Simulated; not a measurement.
# Optical spectrum of CaH2SO (model structure), level by level, part 2 of 2

Aim: to see which settings the spectrum of CaH2SO (model structure) depends on, and what each costs. The structure is a model built here, which may or may not match a known phase.

DFT, PBE, plane-wave PAW, default files, scalar-relativistic, independent-particle optical response without local fields.

So far. Step 4 (Functional LDA): The static polarisability goes from 1.10 to 1.18 Å, the least direct gap goes from 1.92 to 1.86 eV and the onset goes from 4.16 to 4.01 eV, at about the same cost. Step 5 (Biaxial strain, x -4.0 %, y -4.0 %): The static polarisability goes from 1.10 to 1.17 Å, the least direct gap goes from 1.92 to 1.62 eV and the onset goes from 4.16 to 4.02 eV, at about the same cost.

### Step 7. Coarser mesh, 9×9×1

A change of the response mesh tests the sum over the zone.

input.yaml

```yaml
crystal:
  lattice:
    - [3.969923911, 0.0, 0.0]
    - [-1.9849619555, 3.438054958, 0.0]
    - [0.0, 0.0, 33.0159741191]
  atoms:
    - { symbol: Ca, position: [0.6666666667, 0.3333333333, 0.2976429779] }
    - { symbol: S, position: [0.0, 0.0, 0.3437894056] }
    - { symbol: O, position: [0.3333333333, 0.6666666667, 0.2668588427] }
    - { symbol: H, position: [0.0, 0.0, 0.3844734574] }
    - { symbol: H, position: [0.3333333333, 0.6666666667, 0.2374587566] }
  periodic: [true, true, false]
kpoints:
  mp_grid: { grid: [8, 8, 1] }
scf:
  occupations: { method: fixed }
hamiltonian:
  xc: pbe
  pseudopotentials: { kind: paw }
output:
  optics:
    e_range: [0, 12]
    de: 0.05
    sigma: 0.1
    nscf_kmesh: { grid: [9, 9, 1] }
    bands: { spectra_wanted_up_to: 12 }
```

Run with:

```bash
dft run input.yaml --threads 4 --pin off --max-ram 8192MiB --backend cpu --events-out ev --progress --plain --runs-dir out
```

Numbers of over 12 decimals in the logs are rounded to 6 here.

Log:

```text
[...]
Crystal: 5 atoms, lattice volume = 450.629 Å³
Basis set: ecut = 420 eV, 8883 PW (Γ)
Bands: 17, of which v1, the nominal top of the filled ones, is band 12 counted from 1 (11 counted from 0)
[...]
k-points: 10 of 64 (time reversal used)
[...]
SCF 1 converged in 13 iterations: F = -3322.187426 eV  dr2 = 1.13e-12
[...]
SCF converged after 13 iterations
Free energy (F): -3322.187426 eV
[...]
Fermi energy:    -4.064543 eV
[...]
(head of the table of spectra)
# eps_inf(xx yy zz) = 1.416891 1.416891 1.407824
# eps_inf_bands = all
# eps_inf_summed_bands(xx yy zz) = 1.401982 1.401982 1.396857
# eps_inf_completed(xx yy zz) = 1.416891 1.416891 1.407824
# k_sum = mesh_cells
# eps2_relative_error = 0.0004
# eps_inf_relative_error = 0.0051
# f_sum_n_eff(xx yy zz) = 14.424149 14.424149 15.854145 of n_electrons = 24.000000
# f_sum_n_eff_momentum_only(xx yy zz) = 15.593651 15.593651 17.252316
# n_bands = 68
# n_bands_set_by = photon_energy
# valid_up_to_ev = 16.630730
# evaluated_top_ev = 57.850000
# all_electron_strengths = true
# band_completion = completed
# lanczos_steps = 8
# wanted_up_to_ev = 12.000000
# change_inside_cells = 0.0006 (estimated)
```

Run time: 15 s. Hardware: 4 threads of AMD EPYC 9R45, shared host; peak memory 1.3 GiB.

This step gave:

```
static polarisability along x                         : 1.095 Å
onset (0.5 % absorbance, or the direct gap if higher) : 4.163 eV
strongest absorbance peak                             : 11.09 eV
peak absorbance                                       : 10.60 %
least direct gap on the mesh                          : 1.920 eV
bands summed                                          : 68
spectra valid up to                                   : 16.63 eV
program's estimate of the k-sum error in Im epsilon   : 0.04 %
electrons in the f-sum                                : 14.42
```

The runs together. The absorbance of the free sheet by photon energy; read off at these points:

```csv
photon energy (eV),base run (%),"coarser mesh, 9×9×1 (%)"
1.500,0,0
1.750,0.00242,0.00245
2.000,0.250,0.250
2.250,0.176,0.176
2.500,0.112,0.112
2.750,0.0806,0.0805
3.000,0.0665,0.0664
3.250,0.0762,0.0762
3.500,0.0853,0.0853
3.750,0.0958,0.0956
4.000,0.190,0.189
4.250,0.843,0.841
4.500,4.23,4.24
4.750,3.54,3.53
5.000,3.60,3.60
5.250,4.04,4.04
5.500,5.54,5.54
5.550,5.57,5.57
5.750,4.96,4.96
6.000,3.68,3.67
6.250,4.88,4.89
6.500,5.16,5.16
6.750,4.28,4.27
7.000,6.35,6.34
7.250,7.87,7.87
7.300,8.35,8.35
7.500,6.42,6.43
7.750,4.68,4.67
8.000,5.68,5.68
8.100,6.03,6.03
8.250,5.66,5.66
8.500,5.36,5.34
8.750,7.73,7.73
9.000,9.95,9.94
9.150,10.4,10.4
9.250,9.90,9.91
9.500,6.94,6.92
9.750,6.07,6.07
10.000,5.94,5.94
10.250,5.06,5.06
10.500,4.93,4.94
10.750,5.70,5.71
11.000,9.28,9.28
11.100,10.6,10.6
11.250,10.1,10.1
11.500,7.54,7.55
11.750,4.87,4.86
12.000,5.03,5.02
```

The static polarisability stays at 1.10 Å, the least direct gap stays at 1.92 eV and the onset stays at 4.16 eV, in 79 % of the base run's time.

### Step 8. Scissors of 0.5 eV

The gap is opened by hand; the transitions move up and the static response falls.

Edit input.yaml of step 7 so:

```diff
@@ -24,3 +24,4 @@
     sigma: 0.1
-    nscf_kmesh: { grid: [9, 9, 1] }
+    scissors: 0.5
+    nscf_kmesh: { grid: [12, 12, 1] }
     bands: { spectra_wanted_up_to: 12 }
```

Log:

```text
[...]
Crystal: 5 atoms, lattice volume = 450.629 Å³
Basis set: ecut = 420 eV, 8883 PW (Γ)
Bands: 17, of which v1, the nominal top of the filled ones, is band 12 counted from 1 (11 counted from 0)
[...]
k-points: 10 of 64 (time reversal used)
[...]
SCF 1 converged in 13 iterations: F = -3322.187426 eV  dr2 = 1.13e-12
[...]
SCF converged after 13 iterations
Free energy (F): -3322.187426 eV
[...]
Fermi energy:    -4.064543 eV
[...]
(head of the table of spectra)
# eps_inf(xx yy zz) = 1.390220 1.390220 1.385450
# eps_inf_bands = all
# eps_inf_summed_bands(xx yy zz) = 1.374105 1.374105 1.373275
# eps_inf_completed(xx yy zz) = 1.390220 1.390220 1.385450
# k_sum = mesh_cells
# eps2_relative_error = 0.0009
# eps_inf_relative_error = 0.0052
# f_sum_n_eff(xx yy zz) = 14.207736 14.207736 15.652970 of n_electrons = 24.000000
# f_sum_n_eff_momentum_only(xx yy zz) = 15.349222 15.349222 17.056410
# n_bands = 64
# n_bands_set_by = photon_energy
# valid_up_to_ev = 16.312576
# evaluated_top_ev = 57.700000
# all_electron_strengths = true
# band_completion = completed
# lanczos_steps = 8
# wanted_up_to_ev = 12.000000
# change_inside_cells = 0.0004 (estimated)
```

The job ended after 18 s (4 threads; peak memory 1.3 GiB).

This step gave:

- static polarisability along x: 1.025 Å
- onset (0.5 % absorbance, or the direct gap if higher): 4.642 eV
- strongest absorbance peak: 11.59 eV
- peak absorbance: 11.03 %
- least direct gap on the mesh: 2.420 eV
- bands summed: 64
- spectra valid up to: 16.31 eV
- program's estimate of the k-sum error in Im epsilon: 0.09 %
- electrons in the f-sum: 14.21

The runs together. Absorbance of the free sheet against photon energy; read off at these points:

```csv
photon energy (eV),base run (%),scissors of 0.5 eV (%)
1.500,0,0
1.750,0.00242,0
2.000,0.250,0
2.250,0.176,0.00311
2.500,0.112,0.313
2.750,0.0806,0.215
3.000,0.0665,0.134
3.250,0.0762,0.0952
3.500,0.0853,0.0776
3.750,0.0958,0.0879
4.000,0.190,0.0975
4.250,0.843,0.109
4.500,4.23,0.214
4.750,3.54,0.941
5.000,3.60,4.68
5.250,4.04,3.89
5.500,5.54,3.95
5.550,5.57,4.08
5.750,4.96,4.41
6.000,3.68,6.02
6.250,4.88,5.37
6.500,5.16,3.97
6.750,4.28,5.25
7.000,6.35,5.54
7.250,7.87,4.58
7.300,8.35,4.60
7.500,6.42,6.77
7.750,4.68,8.36
8.000,5.68,6.82
8.100,6.03,6.28
8.250,5.66,4.97
8.500,5.36,6.01
8.750,7.73,5.99
9.000,9.95,5.65
9.150,10.4,7.01
9.250,9.90,8.13
9.500,6.94,10.4
9.650,5.93,10.9
9.750,6.07,10.4
10.000,5.94,7.27
10.250,5.06,6.36
10.500,4.93,6.22
10.750,5.70,5.30
11.000,9.28,5.15
11.100,10.6,5.74
11.250,10.1,5.94
11.500,7.54,9.66
11.600,6.43,11.0
11.750,4.87,10.5
12.000,5.03,7.84
```

The static polarisability goes from 1.10 to 1.03 Å, the least direct gap goes from 1.92 to 2.42 eV and the onset goes from 4.16 to 4.64 eV, at about the same cost.

### Step 9. Runs side by side

Missteps, static runs and runs along another axis are left out of this table.

Times are for 4 threads of AMD EPYC 9R45, shared host. The runs compared:

```csv
no.,run,least direct gap on the mesh (eV),static polarisability along x (Å),"onset (0.5 % absorbance, or the direct gap if higher) (eV)",time,memory (GiB)
1,spectrum,1.920,1.096,4.162,19 s,1.4
2,functional LDA,1.863,1.177,4.008,19 s,1.4
3,"biaxial strain, x -4.0 %, y -4.0 %",1.620,1.169,4.022,17 s,1.6
4,"coarser mesh, 9×9×1",1.920,1.095,4.163,15 s,1.3
5,scissors of 0.5 eV,2.420,1.025,4.642,18 s,1.3
```

### Step 10. Outcome

| Quantity | Value |
| --- | --- |
| static polarisability along x | 1.10 Å |
| onset (0.5 % absorbance, or the direct gap if higher) | 4.16 eV |
| strongest absorbance peak | 11.1 eV |
| peak absorbance | 10.6 % |

**Reading.** The static polarisability, missteps apart, moves most in “functional LDA” (+7 %), “biaxial strain, x -4.0 %, y -4.0 %” (+7 %) and “scissors of 0.5 eV” (-6 %). It changes by under 1 % in “coarser mesh, 9×9×1”. The absorbance passes 0.5 % only at 4.16 eV, 2.24 eV above the least direct gap: the lowest transitions are weak or forbidden for this polarisation, or few states take part. Across the runs of step 9 the least direct gap on the mesh runs from 1.62 eV (biaxial strain, x -4.0 %, y -4.0 %) to 2.42 eV (scissors of 0.5 eV). Excitons and phonon-assisted transitions are missing, and so are local fields; PBE gaps are as a rule too small, which pulls the onset down and the polarisability up. In the base run ε includes the program's bounded estimate of what the bands above those summed add. In the base run the cell is 33.0 Å high, and the in-plane polarisability is (ε − 1) times that height over 4π; a run in another cell uses its own height.

[Logs are printed without paths, hosts, clocks, repeated set-up lines and the standing remarks that a program may print on its own settings, such as how far it seeks lower states.]

[Hosts, paths, dates, database ids (printed as entryN), source tags and the programs' standing remarks are cut or masked in the printed files.]
